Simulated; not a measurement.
# Collinear magnetic orders of CoH

A self-consistent run ends on one state, which hangs on the start. Several orders of CoH are therefore started and their energies compared.

Program: an electronic-structure code. Level of theory: r²SCAN; plane-wave spin-polarised DFT, collinear, default PAW files, self-consistent single point. Results are calculated unless marked as measured.

### Step 1. The structure

It takes space group Fm-3m (No. 225, cubic). The conventional cell has a = 3.686 Å, b = 3.686 Å, c = 3.686 Å, α = 90.00°, β = 90.00°, γ = 90.00°. Co has 6 H at 1.84 Å nearest. H has 6 Co at 1.84 Å nearest. Farther neighbours are not listed.

### Step 2. Order 1, typed as ferro +

A self-consistent run from these starting moments shows which magnetic state they lead to.

All moments start parallel, the simplest order.

input.yaml

```yaml
crystal:
  lattice:
    - [0.0, 1.84296171, 1.84296171]
    - [1.84296171, 0.0, 1.84296171]
    - [1.84296171, 1.84296171, 0.0]
  atoms:
    - { symbol: Co, position: [0.0, 0.0, 0.0], spin: 2.0 }
    - { symbol: H, position: [0.5, 0.5, 0.5] }
magnetization:
  spin_polarized: true
kpoints:
  mp_grid: { grid: [18, 18, 18] }
hamiltonian:
  xc: r2scan
scf:
  occupations: { method: fermi_dirac, width: 0.1 }
  lower_state_search: "off"
checkpoint:
  write: ground.run
  compress: false
  write_wavefunctions: false
  write_every: 100000
```

Run with:

```bash
dft run input.yaml --threads 2 --pin off --max-ram 5120MiB --backend cpu --events-out ev --progress --plain --runs-dir out
```

Numbers of over 12 decimals in the logs are rounded to 6 here.

The program printed:

```text
Engine: dft, aarch64-unknown-linux-gnu
Pseudopotentials: kind: paw
Pseudopotential: Co, paw, valence charge 17, recommended cutoff 500 eV (meta_gga), Co.paw
Pseudopotential: H, paw, valence charge 1, recommended cutoff 500 eV (meta_gga), H.paw
Functional definition: r2SCAN
  parameter k0 = 0.174
  parameter k1 = 0.065
  parameter a1 = 4.9479
  exchange = r2scan_x(k0 = k0, k1 = k1, a1 = a1)
  correlation = r2scan_c
Crystal: 2 atoms, lattice volume = 12.519 Å³
Basis set: ecut = 500 eV, 331 PW (Γ), exchange–correlation on 80×80×80 points (64 copies of the dense FFT grid, shifted against one another)
Bands: 14, of which v1, the nominal top of the filled ones, is band 9 counted from 1 (8 counted from 0)
Symmetry: 48 space group operations
Space group: Fm-3m (ITA 225), of the structure as read, at distance tolerance 2.3e-5 Å
Magnetic group: BNS 225.116 (UNI 1618), of the structure as read, at distance tolerance 2.3e-5 Å
k-points: 195 of 5832
Non-local potential: Co, projectors of the file, l = 0: 3, l = 1: 2, l = 2: 3, l = 3: 1
Non-local potential: H, projectors of the file, l = 0: 2, l = 1: 1
PAW form: soft (Blöchl's): semilocal exchange-correlation on the pseudo side does not see the compensation charge
PAW frozen core: Co, regenerated for the run's functional (the file was generated under x = pbe(κ = 0.804, μ = 0.219515), c = pbe(β = 0.066725))
PAW one-centre angular grid: Co, 590 points (default); XC on 160 Gauss nodes
PAW one-centre angular grid: H, 302 points (default); XC on 160 Gauss nodes
Initial density: superposition of atomic densities (chi_scale 0.1, normalization cell)
Starting moments: Σ|m| = 2 μB on 1 of 2 sites
Initial wavefunctions: pseudopotential atomic-orbital guess
Functional: x = r2scan, c = r2scan; τ floored in thin density (d = 2e-4 eV/Å³)
iter 1 solved again at ethr=4.02e-4 eV; its pass at ethr=3.10e-3 eV (dr2=7.24e-2 eV) is discarded
SCF iter   1: F=-5147.256484 eV  HF=-5147.036539 eV  |F-HF|=2.20e-1  |Δ(HF+E_count)|=         —  Δρ=2.93e-2 (↑2.72e-2 ↓2.93e-2)  dr2=7.23e-2  dr2_τ=6.00e-2  dr2_m=6.75e-2  M=1.543 μB ∫|m|=1.638 μB  β_m=0.30  ethr=4.02e-4  ⟨swp⟩=1.0  Hψ=37235  notcnv=0
preconditioner: auto → none  [metal: Δε(μ)=0.006 eV  Ē_g=14.528 eV  σ=0.100 eV  W_gap=0.02  n_scr=0 (ndim 8)  ℏωp=33.2 eV  f_vac=0.000  D(μ)=1.07/eV (n_scr^D=14)]
SCF iter   2: F=-5147.278438 eV  HF=-5147.191567 eV  |F-HF|=8.69e-2  |Δ(HF+E_count)|=   1.55e-1  Δρ=2.28e-2 (↑1.89e-2 ↓2.28e-2)  dr2=3.32e-2  dr2_τ=2.92e-3  dr2_m=3.79e-2  M=1.516 μB ∫|m|=1.637 μB  β_m=0.30  ethr=4.02e-4  ⟨swp⟩=2.6  Hψ=10876  notcnv=0  κ⁻¹=1.0e0(r=1)
SCF iter   3: F=-5147.293073 eV  HF=-5147.237575 eV  |F-HF|=5.55e-2  |Δ(HF+E_count)|=   4.60e-2  Δρ=1.50e-2 (↑1.40e-2 ↓1.50e-2)  dr2=7.87e-3  dr2_τ=1.40e-3  dr2_m=2.11e-2  M=1.498 μB ∫|m|=1.642 μB  β_m=0.30  ethr=1.85e-4  ⟨swp⟩=2.0  Hψ=10749  notcnv=0  κ⁻¹=5.6e-1(r=2)
SCF iter   4: F=-5147.302210 eV  HF=-5147.268619 eV  |F-HF|=3.36e-2  |Δ(HF+E_count)|=   3.10e-2  Δρ=1.17e-2 (↑9.98e-3 ↓1.17e-2)  dr2=8.51e-4  dr2_τ=6.63e-4  dr2_m=1.32e-2  M=1.476 μB ∫|m|=1.640 μB  β_m=0.30  ethr=4.37e-5  ⟨swp⟩=2.0  Hψ=12292  notcnv=0  κ⁻¹=7.0e-4(r=3)
SCF iter   5: F=-5147.306289 eV  HF=-5147.286570 eV  |F-HF|=1.97e-2  |Δ(HF+E_count)|=   1.80e-2  Δρ=9.25e-3 (↑7.41e-3 ↓9.25e-3)  dr2=1.09e-3  dr2_τ=3.43e-4  dr2_m=7.52e-3  M=1.465 μB ∫|m|=1.644 μB  β_m=0.30  ethr=4.73e-6  ⟨swp⟩=2.0  Hψ=10899  notcnv=0  κ⁻¹=6.3e-5(r=4)
SCF iter   6: F=-5147.309574 eV  HF=-5147.297137 eV  |F-HF|=1.24e-2  |Δ(HF+E_count)|=   1.06e-2  Δρ=7.50e-3 (↑5.51e-3 ↓7.50e-3)  dr2=8.60e-4  dr2_τ=1.99e-4  dr2_m=4.45e-3  M=1.456 μB ∫|m|=1.647 μB  β_m=0.30  ethr=4.73e-6  ⟨swp⟩=2.2  Hψ=8861  notcnv=0  κ⁻¹=5.1e-5(r=5)
SCF iter   7: F=-5147.312237 eV  HF=-5147.303758 eV  |F-HF|=8.48e-3  |Δ(HF+E_count)|=   6.62e-3  Δρ=6.07e-3 (↑4.14e-3 ↓6.07e-3)  dr2=2.32e-4  dr2_τ=1.10e-4  dr2_m=2.72e-3  M=1.449 μB ∫|m|=1.650 μB  β_m=0.30  ethr=4.73e-6  ⟨swp⟩=2.0  Hψ=9313  notcnv=0  κ⁻¹=1.0e-7(r=6)
SCF iter   8: F=-5147.313393 eV  HF=-5147.307298 eV  |F-HF|=6.09e-3  |Δ(HF+E_count)|=   3.54e-3  Δρ=6.30e-3 (↑3.70e-3 ↓6.30e-3)  dr2=9.27e-4  dr2_τ=8.96e-5  dr2_m=1.56e-3  M=1.443 μB ∫|m|=1.652 μB  β_m=1.20  ethr=1.29e-6  ⟨swp⟩=2.0  Hψ=10654  notcnv=0
Mixer restart at iter 8: flushing history
spin-set hold released at iteration 8 (site moments contracting): the magnetisation degrees of freedom join the quasi-Newton model from the next iteration; the mixer history was flushed
[...]
SCF iter  10: F=-5147.317549 eV  HF=-5147.315013 eV  |F-HF|=2.54e-3  |Δ(HF+E_count)|=   1.27e-3  Δρ=3.36e-3 (↑2.29e-3 ↓3.36e-3)  dr2=5.35e-4  dr2_τ=1.50e-5  dr2_m=3.58e-5  M=1.432 μB ∫|m|=1.667 μB  β_m=1.20  ethr=1.29e-6  ⟨swp⟩=2.7  Hψ=10970  notcnv=0  κ⁻¹=6.3e-2(r=2)
SCF iter  11: F=-5147.319359 eV  HF=-5147.317696 eV  |F-HF|=1.66e-3  |Δ(HF+E_count)|=   2.68e-3  Δρ=2.28e-3 (↑1.74e-3 ↓2.28e-3)  dr2=2.59e-4  dr2_τ=7.13e-6  dr2_m=2.69e-5  M=1.429 μB ∫|m|=1.668 μB  β_m=1.20  ethr=1.29e-6  ⟨swp⟩=2.1  Hψ=10205  notcnv=0  κ⁻¹=8.9e-3(r=3)
SCF iter  12: F=-5147.321325 eV  HF=-5147.321020 eV  |F-HF|=3.04e-4  |Δ(HF+E_count)|=   3.32e-3  Δρ=3.62e-4 (↑2.76e-4 ↓3.62e-4)  dr2=1.19e-5  dr2_τ=2.84e-7  dr2_m=8.59e-7  M=1.425 μB ∫|m|=1.668 μB  β_m=1.20  ethr=1.29e-6  ⟨swp⟩=2.0  Hψ=10822  notcnv=0  κ⁻¹=2.1e-3(r=4)
SCF iter  13: F=-5147.321455 eV  HF=-5147.321302 eV  |F-HF|=1.53e-4  |Δ(HF+E_count)|=   2.82e-4  Δρ=1.80e-4 (↑9.88e-5 ↓1.80e-4)  dr2=3.44e-6  dr2_τ=3.82e-8  dr2_m=3.73e-7  M=1.424 μB ∫|m|=1.667 μB  β_m=1.20  ethr=6.59e-8  ⟨swp⟩=2.1  Hψ=8738  notcnv=0  defer=5  κ⁻¹=8.0e-4(r=5)
SCF iter  14: F=-5147.321516 eV  HF=-5147.321457 eV  |F-HF|=5.92e-5  |Δ(HF+E_count)|=   1.55e-4  Δρ=1.55e-4 (↑6.94e-5 ↓1.55e-4)  dr2=9.72e-7  dr2_τ=4.03e-8  dr2_m=9.01e-7  M=1.423 μB ∫|m|=1.667 μB  β_m=1.20  ethr=1.91e-8  ⟨swp⟩=2.0  Hψ=9121  notcnv=0  defer=5  κ⁻¹=1.5e-4(r=6)
SCF iter  15: F=-5147.321558 eV  HF=-5147.321549 eV  |F-HF|=8.88e-6  |Δ(HF+E_count)|=   9.19e-5  Δρ=4.73e-5 (↑1.35e-5 ↓4.73e-5)  dr2=1.79e-7  dr2_τ=2.22e-9  dr2_m=7.67e-8  M=1.422 μB ∫|m|=1.666 μB  β_m=1.20  ethr=5.40e-9  ⟨swp⟩=2.2  Hψ=9366  notcnv=0  defer=5  κ⁻¹=8.5e-5(r=7)
SCF iter  16: F=-5147.321561 eV  HF=-5147.321557 eV  |F-HF|=3.22e-6  |Δ(HF+E_count)|=   8.27e-6  Δρ=3.13e-5 (↑1.12e-5 ↓3.13e-5)  dr2=6.75e-8  dr2_τ=6.13e-10  dr2_m=4.23e-8  M=1.422 μB ∫|m|=1.666 μB  β_m=1.20  ethr=5.56e-10  ⟨swp⟩=3.0  Hψ=13111  notcnv=0  κ⁻¹=2.1e-6(r=8)
SCF iter  17: F=-5147.321562 eV  HF=-5147.321562 eV  |F-HF|=3.70e-7  |Δ(HF+E_count)|=   4.21e-6  Δρ=1.72e-5 (↑8.96e-6 ↓1.72e-5)  dr2=1.12e-8  dr2_τ=1.40e-10  dr2_m=1.83e-8  M=1.421 μB ∫|m|=1.666 μB  β_m=1.20  ethr=3.75e-10  ⟨swp⟩=3.0  Hψ=13091  notcnv=0  κ⁻¹=4.5e-6(r=8)
SCF iter  18: F=-5147.321562 eV  HF=-5147.321562 eV  |F-HF|=2.71e-8  |Δ(HF+E_count)|=   4.57e-7  Δρ=4.87e-6 (↑4.66e-6 ↓4.87e-6)  dr2=1.69e-10  dr2_τ=2.73e-11  dr2_m=2.37e-9  M=1.421 μB ∫|m|=1.666 μB  β_m=1.20  ethr=6.23e-11  ⟨swp⟩=3.0  Hψ=14050  notcnv=0  κ⁻¹=6.9e-7(r=8)
SCF iter  19: F=-5147.321562 eV  HF=-5147.321562 eV  |F-HF|=1.13e-8  |Δ(HF+E_count)|=   4.75e-8  Δρ=4.09e-6 (↑4.09e-6 ↓3.88e-6)  dr2=3.48e-11  dr2_τ=7.89e-12  dr2_m=1.80e-9  M=1.421 μB ∫|m|=1.665 μB  ethr=1.00e-12  ⟨swp⟩=3.1  Hψ=14287  notcnv=0
SCF 1 converged in 19 iterations: F = -5147.321562 eV  dr2 = 3.48e-11
  greatest PAW one-centre occupation: 1.005 electrons in one spin orbital (limit 2), on the Co atom at site 0 (counted from 0), in its partial waves of l = 1
this state was not tested for a lower state beside it, because the mixer in use, unlike msr1, does not test its closes by its own steps (another_mixer; see scf.mixing.algorithm and scf.lower_state_search)
SCF converged after 19 iterations
Magnetization: 1.4212 μB (9.7106 up, 8.2894 down)
Absolute magnetization: 1.6663 μB (∫|ρ↑−ρ↓|, with the PAW one-centre terms)
Spin contamination: 0.0436 ħ² per cell (⟨S²⟩ above its minimum at these occupations)
Per-site moments (μB) at R_I (Å): [(1.469528, 0.760221705375), (-0.025500, 0.760221705375)]
Free energy (F): -5147.321562 eV
Harris-Foulkes:  -5147.321562 eV  (|F-HF|=1.13e-8)
Internal energy: -5147.291712 eV  (E = F + TS)
E sigma→0 (E₀):  -5147.306637 eV
Entropy (-TS):   -0.029850 eV (-14.925 meV/atom)
Fermi energy:    17.859940 eV
--- Per-component energies (eV) ---
  E_band       = -278.190959
  E_kinetic    = 468.324683
  E_local      = -2960.554506  (includes V_loc(G=0)·N_el)
  E_nonlocal   = 462.970438
  E_hartree    = 1245.754761
  E_xc         = -166.812654
  E_vxc        = -242.948255  (∫ρ·V_xc dr)
  E_paw        = -1527.139901  (= ΣΔE_a)
  E_vpaw       = -512.833007  (= ΣTr[D̂ρ^β])
  E_aug_tail   = -0.000315  (compensation charges beyond the density's cutoff)
  E_vtau       = 15.340546  (kinetic-family band-sum trace: ∫τ·v_τ [+ j·A + Jᵃ·Aᵃ] dr)
  E_ewald      = -2669.539012
  E_core_change = -0.295206  (= ΣΔE_core)
  E_smearing   = -0.029850  (= −TS)
  E_closure    = 0.000000  (closes the sum)
  Σ components = -5147.321562   (vs F -5147.321562, Δ=0.00e0)
```

Run time: 14 s. Hardware: 2 threads of Arm Neoverse N1, shared host; peak memory 0.34 GiB.

Reading the cycles: dr2 is the Hartree energy of the density residual (eV), the measure of convergence; HF is the Harris–Foulkes estimate of the energy, which meets the free energy F at convergence.

Site moment by atom:

| atom | site moment (μB) |
| --- | --- |
| Co1 | 1.47 |
| H2 | -0.03 |

The run ends ferromagnetic, with moments up to 1.47 μB.

### Step 3. Order 2, typed as antiferro q=(0,0,1/2) +−

Wavevectors q are in fractions of the reciprocal vectors of the first cell as typed.

Opposed moments come next; the k mesh has the same density, so that energies compare.

This order needs a doubled cell of 4 atoms.

input.yaml, the sections that differ from step 2:

```yaml
crystal:
  lattice:
    - [0.0, 1.84296171, 1.84296171]
    - [1.84296171, 0.0, 1.84296171]
    - [3.68592342, 3.68592342, 0.0]
  atoms:
    - { symbol: Co, position: [0.0, 0.0, 0.0], spin: 2.0 }
    - { symbol: Co, position: [0.0, 0.0, 0.5], spin: -2.0 }
    - { symbol: H, position: [0.5, 0.5, 0.25] }
    - { symbol: H, position: [0.5, 0.5, 0.75] }
kpoints:
  mp_grid: { grid: [18, 18, 9] }
# magnetization, hamiltonian, scf, checkpoint: as in step 2
```

The program printed:

```text
[...]
Crystal: 4 atoms, lattice volume = 25.039 Å³
Basis set: ecut = 500 eV, 663 PW (Γ), exchange–correlation on 80×80×160 points (64 copies of the dense FFT grid, shifted against one another)
Bands: 24, of which v1, the nominal top of the filled ones, is band 18 counted from 1 (17 counted from 0)
Symmetry: 12 space group operations
[...]
k-points: 290 of 2916
[...]
Starting moments: Σ|m| = 4 μB on 2 of 4 sites
Starting magnetic order: antiferromagnet; a translation exchanges its spin sublattices: spin-degenerate at every k-point
[...]
SCF iter  42: F=-10294.601939 eV  HF=-10294.601939 eV  |F-HF|=2.34e-8  |Δ(HF+E_count)|=   2.54e-6  Δρ=5.85e-6 (↑5.85e-6 ↓5.85e-6)  dr2=1.74e-9  dr2_τ=1.80e-10  dr2_m=6.40e-9  M=0.000 μB ∫|m|=3.373 μB  ethr=2.78e-10  ⟨swp⟩=3.0  Hψ=18491  notcnv=0
SCF 1 converged in 42 iterations: F = -10294.601939 eV  dr2 = 1.74e-9
[...]
SCF converged after 42 iterations
Magnetization: 0.0000 μB (18.0000 up, 18.0000 down)
Absolute magnetization: 3.3738 μB (∫|ρ↑−ρ↓|, with the PAW one-centre terms)
[...]
Per-site moments (μB) at R_I (Å): [(1.486565, 0.760221705375), (-1.486565, 0.760221705375), (5.6331723061995166e-18, 0.760221705375), (-4.991521489042418e-18, 0.760221705375)]
Free energy (F): -10294.601939 eV
[...]
Internal energy: -10294.592765 eV  (E = F + TS)
E sigma→0 (E₀):  -10294.597352 eV
Entropy (-TS):   -0.009174 eV (-2.294 meV/atom)
Fermi energy:    18.174525 eV
[...]
```

It took 79 s on 2 threads; peak memory 0.56 GiB; 2.6 min of CPU time.

Site moment by atom:

| atom | site moment (μB) |
| --- | --- |
| Co1 | 1.49 |
| Co2 | -1.49 |
| H3 | 0.00 |
| H4 | 0.00 |

The run ends antiferromagnetic, with moments up to 1.49 μB, 10.3 meV an atom above the first run in free energy.

### Step 4. Run 3 (antiferro q=(0,1/2,1/2) +−)

A self-consistent run from these starting moments shows which magnetic state they lead to.

The cell is doubled to 4 atoms to hold this order.

This run holds the same structure in another cell (b 2.606 → 5.213 Å, c 5.213 → 4.514 Å, α 60.0 → 30.0°, β 60.0 → 54.7°).

input.yaml, the sections that differ from step 3:

```yaml
crystal:
  lattice:
    - [0.0, 1.84296171, 1.84296171]
    - [3.68592342, 0.0, 3.68592342]
    - [3.68592342, 1.84296171, 1.84296171]
  atoms:
    - { symbol: Co, position: [0.0, 0.0, 0.0], spin: 2.0 }
    - { symbol: Co, position: [0.0, 0.5, 0.0], spin: -2.0 }
    - { symbol: H, position: [0.5, 0.0, 0.5] }
    - { symbol: H, position: [0.5, 0.5, 0.5] }
kpoints:
  mp_grid: { grid: [18, 9, 18] }
# magnetization, hamiltonian, scf, checkpoint: as in step 3
```

The program printed:

```text
[...]
Crystal: 4 atoms, lattice volume = 25.039 Å³
Basis set: ecut = 500 eV, 657 PW (Γ), exchange–correlation on 80×160×144 points (64 copies of the dense FFT grid, shifted against one another)
Bands: 24, of which v1, the nominal top of the filled ones, is band 18 counted from 1 (17 counted from 0)
Symmetry: 16 space group operations
[...]
k-points: 275 of 2916
[...]
Absolute magnetization: 1.7714 μB (∫|ρ↑−ρ↓|, with the PAW one-centre terms)
[...]
Per-site moments (μB) at R_I (Å): [(0.795503, 0.760221705375), (-0.795503, 0.760221705375), (0.013093, 0.760221705375), (-0.013093, 0.760221705375)]
Free energy (F): -10294.077238 eV
[...]
Internal energy: -10293.934665 eV  (E = F + TS)
E sigma→0 (E₀):  -10294.005951 eV
Entropy (-TS):   -0.142573 eV (-35.643 meV/atom)
Fermi energy:    17.487547 eV
[...]
[key lines of the parts left out:]
SCF converged after 24 iterations
Magnetization: 0.0000 μB (18.0000 up, 18.0000 down)
```

It took 60 s on 2 threads; peak memory 0.6 GiB.

Site moment by atom:

| atom | site moment (μB) |
| --- | --- |
| Co1 | 0.796 |
| Co2 | -0.796 |
| H3 | 0.013 |
| H4 | -0.013 |

The run ends antiferromagnetic, with moments up to 0.796 μB, 141 meV an atom above the first run in free energy.

### Step 5. The states side by side

Lowest of the starts tried; no proof of the ground state. Ranking, by row:

| typed order | final state | order kept | energy over the lowest (meV an atom) | energy (meV a magnetic atom) | largest moment (μB) | net moment (μB a cell) | atoms |
| --- | --- | --- | --- | --- | --- | --- | --- |
| ferro + | ferromagnetic | yes | 0 | 0 | 1.47 | 1.421 | 2 |
| antiferro q=(0,0,1/2) +- | antiferromagnetic | yes | 10.3 | 20.59 | 1.487 | 0 | 4 |
| antiferro q=(0,1/2,1/2) +- | antiferromagnetic | yes | 141.5 | 282.9 | 0.796 | 0 | 4 |

### Step 6. Do the couplings give these energies?

Couplings from a run on the lowest state (constrained moments), the nearest shells, then any above a tenth of the largest J:

| pair | distance (Å) | mean J (meV) | range within the shell (meV) |
| --- | --- | --- | --- |
| Co–Co | 2.61 | 18.1 | 0 |
| Co–Co | 3.69 | -1.71 | 0 |
| Co–Co | 4.51 | -0.499 | 0 |
| Co–Co | 5.21 | 0.481 | 0 |
| Co–Co | 5.83 | -0.0294 | 0 |
| Co–Co | 6.38 | 0.123 | 0 |
| Co–Co | 6.90 | 0.331 | 0 |
| Co–Co | 7.37 | -0.800 | 0 |

With E = −Σ J e·e over ordered pairs, summed pair by pair out to 10.43 Å, the orders cost (meV a magnetic atom):

| typed order | self-consistent | from the couplings |
| --- | --- | --- |
| ferro + | 0.0 | 0.0 |
| antiferro q=(0,0,1/2) +- | 20.6 | 208.7 |
| antiferro q=(0,1/2,1/2) +- | 282.9 | 317.1 |

### Step 7. Summary of results

```
lowest state found                : ferromagnetic (typed ferro +)
largest site moment in that state : 1.47 μB
net moment a cell in that state   : 1.42 μB
next state                        : antiferromagnetic, 20.6 meV a magnetic atom higher
```

In words: Of the runs that finished, the ferromagnetic state from the start «ferro +» lies lowest, with moments up to 1.47 μB, 21 meV a magnetic atom below the next, an antiferromagnetic state. The couplings rank the orders as the self-consistent runs do; the largest miss is 188 meV, on an order at 20.6 meV. These are free energies at a smearing of 0.1 eV; extrapolated to zero width the step to the next state is 7.96 meV a magnetic atom.

To bear in mind: Only free energies at a smearing of 0.1 eV are compared; with states at the Fermi level the differences shift at zero width. Only 3 distinct end states were reached, which is no proof of the ground state: further patterns and wavevectors are not in the ranking. The cell is a computed entry of a database, at its computed volume; whether it is the phase that this substance takes at low temperature was not checked, so the results belong to this structure alone. The program's own search for lower states was off in the run that this rests on.

[Logs and program files are shortened in this print: banners, set-up blocks, solver, clock and traceback lines can be left out without a mark of their own.]

[Logs are printed without paths, hosts, clocks, repeated set-up lines and the standing remarks that a program may print on its own settings, such as how far it seeks lower states.]

[Hosts, paths, dates, database ids (printed as entryN), source tags and the programs' standing remarks are cut or masked in the printed files.]

[Where a cell is said to come from a database of computed structures, the database is the Materials Project.]
